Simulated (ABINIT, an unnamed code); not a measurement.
# AgBr (F-43m): G0W0 with ABINIT, start to end, part 2 of 2

How does a plane-wave GW calculation on AgBr (F-43m) run from the first input to the gap?

ABINIT 10.8.3; LDA and many-body steps on it, plane waves. Known limits of the many-body steps: not at the basis limit; d shell near the gap, gap tends to lie low; no spin-orbit coupling; coarse k mesh.

So far. Step 2 (Ground state): The gap is direct, at Γ. Step 3 (Bands along the symmetry lines): The gap is 0.786 eV, as in the run before at this level.

## (4) Empty states on the mesh, 4×4×4 mesh, 58 bands

Level of this step: DFT, LDA, plane waves, norm-conserving pseudopotentials (ABINIT).

The sums over transitions need many empty states on a uniform mesh; this step solves for them.

run.abi

```
acell 3*1.0 Angstrom
rprim 
  -0.000000000000 3.119896340000 3.119896340000
  3.119896340000 -0.000000000000 3.119896340000
  3.119896340000 3.119896340000 -0.000000000000
ntypat 2
znucl 47 35
natom 2
typat 1 2
xred 
  0.000000000000 0.000000000000 0.000000000000
  0.750000000000 0.750000000000 0.750000000000
pp_dirpath "pseudos"
pseudos "Ag.upf, Br.upf"
ecut 39
ngkpt 4 4 4
nshiftk 1
shiftk 0 0 0
kptopt 1
chksymbreak 0
iscf -2
irdden 1
istwfk *1
nband 58
nbdbuf 4
tolwfr 1e-09
nstep 60
prtvol 0
indata_prefix "in"
outdata_prefix "out"
tmpdata_prefix "tmp"
```

Command:

```
> OMP_NUM_THREADS=1 mpirun -n 4 abinit run.abi > log
```

Numbers of over 12 decimals in the logs are rounded to 6 here.

What it wrote:

```text
.Version 10.8.3 of ABINIT. v10.8.2 released Aug 2026.

 Symmetries : space group F-4 3 m (#216); Bravais cF (face-center cubic)
[... echo of the input left out ...]
== DATASET  1 ==================================================================
-   mpi_nproc: 4, omp_nthreads: 1 (-1 if OMP is not activated)

--- !DatasetInfo
iteration_state: {dtset: 1, }
dimensions: {natom: 2, nkpt: 8, mband: 58, nsppol: 1, nspinor: 1, nspden: 1, mpw: 4801, }
cutoff_energies: {ecut:  39.0, pawecutdg:  -1.0, }
electrons: {nelect:   2.60000000E+01, charge:   0.00000000E+00, occopt:   1.00000000E+00, tsmear:   1.00000000E-02, }

 Real(R)+Recip(G) space primitive vectors, cartesian coordinates (Bohr,Bohr^-1):
 R(1)=  0.0000000  5.8957496  5.8957496  G(1)= -0.0848069  0.0848069  0.0848069
 R(2)=  5.8957496  0.0000000  5.8957496  G(2)=  0.0848069 -0.0848069  0.0848069
 R(3)=  5.8957496  5.8957496  0.0000000  G(3)=  0.0848069  0.0848069 -0.0848069
 Unit cell volume ucvol=  4.0987091E+02 bohr^3
 Angles (23,13,12)=  6.00000000E+01  6.00000000E+01  6.00000000E+01 degrees

 getcut: wavevector=  0.0000  0.0000  0.0000  ngfft=  48  48  48
         ecut(hartree)=     39.000   => boxcut(ratio)=   2.04781

--- Pseudopotential description ------------------------------------------------
- Ag Generated using ONCVPSP code by D. R. Hamann
- 47.00000  19.00000  180309                  znucl, zion, pspdat
12 -1012 2 -1 1484                            pspcod,pspxc,lmax,lloc,mmax
     nproj     2     2     2
  pspatm : epsatm=   27.75151743
         --- l  ekb(1:nproj) -->
             0    9.563916   -0.377404
             1    3.385278   -0.142579
             2   -1.707172   -0.417657
 pspatm: atomic psp has been read  and splines computed

- Br Generated using ONCVPSP code by D. R. Hamann
- 35.00000   7.00000  180309                  znucl, zion, pspdat
12 -1012 2 -1 1084                            pspcod,pspxc,lmax,lloc,mmax
     nproj     2     2     2
  pspatm : epsatm=   10.24179696
         --- l  ekb(1:nproj) -->
[...]
pspatm: atomic psp has been read  and splines computed

--------------------------------------------------------------------------------

================================================================================
 prteigrs : about to open file out_EIG
 Non-SCF case, kpt    1 (  0.00000  0.00000  0.00000), residuals and eigenvalues=
  4.30E-10  2.34E-10  3.97E-10  2.70E-10  1.57E-10  1.49E-10  1.37E-10  4.30E-10
  1.69E-10  1.98E-10  1.34E-10  1.36E-10  2.22E-10  3.32E-10  9.97E-11  1.24E-10
  2.51E-10  3.19E-10  2.51E-10  5.80E-10  1.63E-10  5.91E-10  8.10E-10  3.96E-10
[...]
2.19E-09  2.48E-07
 -3.2203E+00 -1.8823E+00 -1.8823E+00 -1.8823E+00 -4.6262E-01 -6.7718E-02
 -6.7718E-02 -6.7718E-02 -1.1300E-02 -1.1300E-02  7.8779E-02  7.8779E-02
  7.8779E-02  1.0765E-01  3.3852E-01  3.3852E-01  3.3852E-01  4.7651E-01
[...]
1.3904E+00  1.3904E+00  1.3904E+00  1.4125E+00  1.4125E+00  1.4125E+00
  1.4646E+00  1.4646E+00  1.4646E+00  1.4759E+00  1.4759E+00  1.4759E+00
  1.5016E+00  1.5016E+00  1.5016E+00  1.5551E+00
 prteigrs : prtvol=0 or 1, do not print more k-points.

--- !ResultsGS
iteration_state: {dtset: 1, }
comment   : Summary of ground state results
lattice_vectors:
- [ -0.0000000,   5.8957496,   5.8957496, ]
- [  5.8957496,  -0.0000000,   5.8957496, ]
- [  5.8957496,   5.8957496,  -0.0000000, ]
lattice_lengths: [   8.33785,    8.33785,    8.33785, ]
lattice_angles: [ 60.000,  60.000,  60.000, ] # degrees, (23, 13, 12)
lattice_volume:   4.0987091E+02
convergence: {deltae:  0.000E+00, res2:  0.000E+00, residm:  9.989E-10, diffor:  0.000E+00, }
etotal    :  -1.70781803E+02
entropy   :   0.00000000E+00
fermie    :   7.87790950E-02
cartesian_stress_tensor: null
pressure_GPa: null
xred      :
- [  0.0000E+00,   0.0000E+00,   0.0000E+00, Ag]
- [  7.5000E-01,   7.5000E-01,   7.5000E-01, Br]
cartesian_forces: null
force_length_stats: {min: null, max: null, mean: null, }

 Integrated electronic density in atomic spheres:
 ------------------------------------------------
 Atom  Sphere_radius  Integrated_density
[...]
================================================================================

 ----iterations are completed or convergence reached----

 Mean square residual over all n,k,spin=   44.569E-11; max=  99.894E-11
 reduced coordinates (array xred) for    2 atoms
       0.000000000000      0.000000000000      0.000000000000
       0.750000000000      0.750000000000      0.750000000000

 cartesian coordinates (angstrom) at end:
    1      0.000000     0.000000     0.000000
    2      4.679845     4.679845     4.679845
 length scales=  1.889726125908  1.889726125908  1.889726125908 bohr
              =  1.000000000000  1.000000000000  1.000000000000 angstroms
 prteigrs : about to open file out_EIG
 Eigenvalues (hartree) for nkpt=   8  k points:
 kpt#   1, nband= 58, wtk=  0.01563, kpt=  0.0000  0.0000  0.0000 (reduced coord)
[...]
1.31573    1.31573    1.39044    1.39044    1.39044    1.41251    1.41251    1.41251
   1.46459    1.46459    1.46459    1.47590    1.47590    1.47590    1.50162    1.50162
   1.50162    1.55508
 prteigrs : prtvol=0 or 1, do not print more k-points.

== END DATASET(S) ==============================================================
================================================================================

 -outvars: echo values of variables after computation  --------
            nband          58
             nkpt           8
          spgroup         216
 [... the other variables as echoed above ...]

 Calculation completed.
```

Numbers from this step:

```yaml
gap: 0.7856 eV
k_of_the_valence_top: 0, 0, 0
k_of_the_conduction_bottom: 0, 0, 0
least_direct_gap: 0.7856 eV
k_points_computed: 8
lowest_point_of_the_top_converged_band_above_the_valence_top: 38.02 eV
```

On this mesh the gap is 0.786 eV.

## (5) Screening, 4×4×4 mesh, 54 bands, screening to 98 eV

The RPA dielectric matrix is built and inverted for each q.

This step: RPA screening on LDA, plane waves, norm-conserving pseudopotentials.

run.abi: that of step 4 with these lines changed.

```diff
@@ -20,10 +20,11 @@
 chksymbreak 0
-iscf -2
-irdden 1
 istwfk *1
-nband 58
-nbdbuf 4
-tolwfr 1e-09
-nstep 60
-prtvol 0
+occopt 1
+irdwfk 1
+optdriver 3
+nband 54
+ecuteps 3.6
+inclvkb 2
+awtr 1
+symchi 1
 indata_prefix "in"
```

What it wrote:

```text
.Version 10.8.3 of ABINIT. v10.8.2 released Aug 2026.

 Symmetries : space group F-4 3 m (#216); Bravais cF (face-center cubic)
[... echo of the input left out ...]
== DATASET  1 ==================================================================
-   mpi_nproc: 4, omp_nthreads: 1 (-1 if OMP is not activated)

--- !DatasetInfo
iteration_state: {dtset: 1, }
dimensions: {natom: 2, nkpt: 8, mband: 54, nsppol: 1, nspinor: 1, nspden: 1, mpw: 4801, }
cutoff_energies: {ecut:  39.0, pawecutdg:  -1.0, }
electrons: {nelect:   2.60000000E+01, charge:   0.00000000E+00, occopt:   1.00000000E+00, tsmear:   1.00000000E-02, }

 SCREENING: Calculation of the susceptibility and dielectric matrices

 Based on a program developped by R.W. Godby, V. Olevano, G. Onida, and L. Reining.
 Incorporated in ABINIT by V. Olevano, G.-M. Rignanese, and M. Torrent.
.Using double precision arithmetic ; gwpc =  8

[... cell and pseudopotentials left out ...]
--------------------------------------------------------------------------------

 ==== K-mesh for the wavefunctions ====
 Number of points in the irreducible wedge :     8
[... list of points left out ...]
 Together with 24 symmetry operations and time-reversal symmetry
 yields    64 points in the full Brillouin Zone.

 ==== Q-mesh for the screening function ====
 Number of points in the irreducible wedge :     8
[... list of points left out ...]
 Together with 24 symmetry operations and time-reversal symmetry
 yields    64 points in the full Brillouin Zone.

 setmesh: FFT mesh size selected  =    32x   32x   32
          total number of points  =        32768

 vcoul_init : cutoff-mode = AUXILIARY_FUNCTION
 q-points for optical limit:   1
     1)      0.000010    0.000020    0.000030

- screening: taking advantage of time-reversal symmetry
- Maximum band index for partially occupied states nbvw = 13
- Remaining bands to be divided among processors   nbcw = 41
- Number of bands treated by each node ~10

 Number of electrons calculated from density =   26.0000; Expected =   26.0000
 average of density, n =  0.063435
 r_s =    1.5555
 omega_plasma =   24.2951 [eV]

 calculating chi0 at frequencies [eV] :
  1    0.000000E+00    0.000000E+00
  2    0.000000E+00    2.429510E+01

--------------------------------------------------------------------------------
  q-point number  1        q = ( 0.000000, 0.000000, 0.000000) [r.l.u.]
--------------------------------------------------------------------------------
[... chi0 elements left out ...]
 For q-point:  0.000010 0.000020 0.000030
  dielectric constant =  10.7964
  dielectric constant without local fields =  11.2972

  Average fulfillment of the sum rule on Im[epsilon] for q-point    1 :     40.96  [%]
[... wings left out ...]
  q-point number  2        q = ( 0.250000, 0.000000, 0.000000) [r.l.u.]
--------------------------------------------------------------------------------
[... chi0 elements left out ...]
  Average fulfillment of the sum rule on Im[epsilon] for q-point    2 :     56.96  [%]

 [... 6 further q-points ...]
```

This step gave:

```yaml
eps_infinity_with_local_fields_on_this_mesh_along_the_program_s_q_direction: 10.80
the_same_without_local_fields: 11.30
plasma_frequency: 24.30 eV
plane_waves_in_the_screening_matrix: 137
```

Local fields lower ε∞ by 4 %.

## (6) Self-energy, 4×4×4 mesh, 54 bands, screening to 98 eV

The self-energy is evaluated for the states that the input lists, and the levels follow from it, in one-shot runs by the linearised quasiparticle equation.

This step: G0W0 on LDA, plane waves, norm-conserving pseudopotentials.

run.abi: that of step 5 with these lines changed.

```diff
@@ -23,8 +23,15 @@
 irdwfk 1
-optdriver 3
+optdriver 4
 nband 54
+gwcalctyp 0
+ecutsigx 39
+symsigma 1
+nkptgw 1
+kptgw 
+  0.0000000000 0.0000000000 0.0000000000
+bdgw 
+  11 17
 ecuteps 3.6
-inclvkb 2
-awtr 1
-symchi 1
+irdscr 1
+ppmodel 1
 indata_prefix "in"
```

What it wrote:

```text
.Version 10.8.3 of ABINIT. v10.8.2 released Aug 2026.

 Symmetries : space group F-4 3 m (#216); Bravais cF (face-center cubic)
[... echo of the input left out ...]
== DATASET  1 ==================================================================
-   mpi_nproc: 4, omp_nthreads: 1 (-1 if OMP is not activated)

--- !DatasetInfo
iteration_state: {dtset: 1, }
dimensions: {natom: 2, nkpt: 8, mband: 54, nsppol: 1, nspinor: 1, nspden: 1, mpw: 4801, }
cutoff_energies: {ecut:  39.0, pawecutdg:  -1.0, }
electrons: {nelect:   2.60000000E+01, charge:   0.00000000E+00, occopt:   1.00000000E+00, tsmear:   1.00000000E-02, }

 SIGMA: Calculation of the GW corrections

 Based on a program developped by R.W. Godby, V. Olevano, G. Onida, and L. Reining.
 Incorporated in ABINIT by V. Olevano, G.-M. Rignanese, and M. Torrent.
.Using double precision arithmetic ; gwpc =  8

[... cell and pseudopotentials left out ...]
--------------------------------------------------------------------------------

 ==== K-mesh for the wavefunctions ====
 Number of points in the irreducible wedge :     8
[... list of points left out ...]
 Together with 24 symmetry operations and time-reversal symmetry
 yields    64 points in the full Brillouin Zone.

 ==== Q-mesh for screening function ====
 Number of points in the irreducible wedge :     8
[... list of points left out ...]
 Together with 24 symmetry operations and time-reversal symmetry
 yields    64 points in the full Brillouin Zone.

 vcoul_init : cutoff-mode = AUXILIARY_FUNCTION
 q-points for optical limit:   1
     1)      0.000010    0.000020    0.000030
 setmesh: FFT mesh size selected  =    48x   48x   48
          total number of points  =       110592

 Number of electrons calculated from density =   26.0000; Expected =   26.0000
 average of density, n =  0.063435
 r_s =    1.5555
 omega_plasma =   24.2951 [eV]

 === KS Band Gaps ===
  >>>> For spin  1
   Minimum direct gap =   0.7856 [eV], located at k-point      :   0.0000  0.0000  0.0000
   Fundamental gap    =   0.7856 [eV], Top of valence bands at :   0.0000  0.0000  0.0000
                                       Bottom of conduction at :   0.0000  0.0000  0.0000
 SIGMA fundamental parameters:
 PLASMON POLE MODEL  1
 number of plane-waves for SigmaX                 4693
 number of plane-waves for SigmaC and W            137
 number of plane-waves for wavefunctions          4693
 number of bands                                    54
 number of independent spin polarizations            1
 number of spinorial components                      1
 number of k-points in IBZ                           8
 number of q-points in IBZ                           8
 number of symmetry operations                      24
 number of k-points in BZ                           64
 number of q-points in BZ                           64
 number of frequencies for dSigma/dE                 9
 frequency step for dSigma/dE [eV]                0.25
 number of omega for Sigma on real axis              0
 max omega for Sigma on real axis  [eV]           0.00
 zcut for avoiding poles [eV]                     0.10

 EPSILON^-1 parameters (SCR file):
 dimension of the eps^-1 matrix on file            137
 dimension of the eps^-1 matrix used               137
 number of plane-waves for wavefunctions          4693
 number of bands                                    54
 number of q-points in IBZ                           8
 number of frequencies                               2
 number of real frequencies                          1
 number of imag frequencies                          1

 matrix elements of self-energy operator (all in [eV])

 Perturbative Calculation

--- !SelfEnergy_ee
iteration_state: {dtset: 1, }
kpoint     : [   0.000,    0.000,    0.000, ]
spin       : 1
KS_gap     :    0.786
QP_gap     :    2.067
Delta_QP_KS:    1.282
data: !SigmaeeData |
     Band     E0 <VxcDFT>   SigX SigC(E0)      Z dSigC/dE  Sig(E)    E-E0       E
       11   2.144 -19.375 -23.809   3.843   0.782  -0.279 -19.837  -0.461   1.682
       12   2.144 -19.375 -23.809   3.843   0.782  -0.279 -19.837  -0.461   1.682
       13   2.144 -19.375 -23.809   3.843   0.782  -0.279 -19.837  -0.461   1.682
       14   2.929  -9.668  -5.372  -3.295   0.820  -0.220  -8.848   0.821   3.750
       15   9.212 -10.004  -4.965  -3.797   0.816  -0.226  -8.990   1.013  10.225
       16   9.212 -10.004  -4.965  -3.797   0.816  -0.226  -8.990   1.013  10.225
       17   9.212 -10.004  -4.965  -3.797   0.816  -0.226  -8.990   1.013  10.225

== END DATASET(S) ==============================================================
================================================================================

 -outvars: echo values of variables after computation  --------
           etotal      0.0000000000E+00
            nband          54
             nkpt           8
          spgroup         216
 [... the other variables as echoed above ...]

 Calculation completed.
```

Numbers from this step:

```yaml
g0w0_gap_on_the_points_computed: 2.068 eV
starting_gap_on_the_mesh: 0.7856 eV
k_of_the_valence_top: 0, 0, 0
k_of_the_conduction_bottom: 0, 0, 0
z_at_the_valence_top: 0.782
z_at_the_conduction_bottom: 0.82
least_direct_g0w0_gap_on_the_computed_points: 2.068 eV
```

The gap on the mesh goes from 0.79 eV to 2.07 eV, a correction of +1.28 eV.

Limits: finite bands, cutoff and mesh; d shell near the gap, gap tends to lie low; no spin-orbit coupling; coarse k mesh. v1 is the top filled band, c1 the lowest empty one. Levels before and after the correction, in eV, zero at the valence-band top of each column:

|  | conduction bottom | valence top |
| --- | --- | --- |
| Kohn-Sham | 0.79 | 0.00 |
| G0W0 | 2.07 | 0.00 |

|  | level | energy (eV) |
| --- | --- | --- |
| Kohn-Sham | Γ v3-v1 | 0.000 |
| Kohn-Sham | Γ c1 | 0.786 |
| Kohn-Sham | Γ c2-c4 | 7.068 |
| G0W0 | Γ v3-v1 | 0.000 |
| G0W0 | Γ c1 | 2.068 |
| G0W0 | Γ c2-c4 | 8.543 |

## (8) Summary of results

| Property | Result |
| --- | --- |
| LDA gap | 0.79 eV, direct |
| G0W0 gap on the mesh | 2.07 eV |
| GW settings | 4×4×4 mesh, 54 bands, screening to 98 eV, Godby-Needs plasmon pole |
| known limits | not at the basis limit; d shell near the gap, gap tends to lie low; no spin-orbit coupling; coarse k mesh |

G0W0 moves the gap on the mesh from 0.79 eV to 2.07 eV (+1.28 eV), with Z of 0.78 and 0.82 at the edges. Local fields lower the RPA ε∞ on this mesh from 11.30 to 10.80. Only 1 of the mesh's irreducible points was corrected, so a valley elsewhere could overtake. Bands and cutoff are finite, so the gap is not at the basis limit. The miss can reach some tenths of an eV and take either sign; the mesh is an error of its own. In the G0W0 run levels were corrected at 1 k point alone, so a gap called «on the mesh» is the least over those, and an edge elsewhere would be missed. The 4×4×4 mesh is coarse for this cell, which bears on the long-range parts of exchange and screening. A d shell, filled or nearly so, lies near the gap. One-shot GW converges very slowly in bands there, not always from below, and on a semilocal start the gap tends to come out low; starts rich in exact exchange can overshoot instead. The many-body steps are scalar-relativistic: spin-orbit coupling is not in them.

[Paths, hosts, dates, memory and timing lines, banners, echoed tables and standing remarks are left out of the program output.]

[Logs are printed without paths, hosts, clocks, repeated set-up lines and the standing remarks that a program may print on its own settings, such as how far it seeks lower states.]

[Runs of the session that timed out or met a known fault of the program may be left out.]

[Hosts, paths, dates, database ids (printed as entryN), source tags and the programs' standing remarks are cut or masked in the printed files.]

[G0W0 gaps are taken among the corrected bands and points alone; a level outside them can change the order at an edge.]

[Where the unnamed code stands beside ABINIT at settings called matched, ABINIT's density can come from a denser mesh and the files from another edition; pairs whose starting gaps differed by over 0.03 eV were left out, so agreement reads better than it is.]
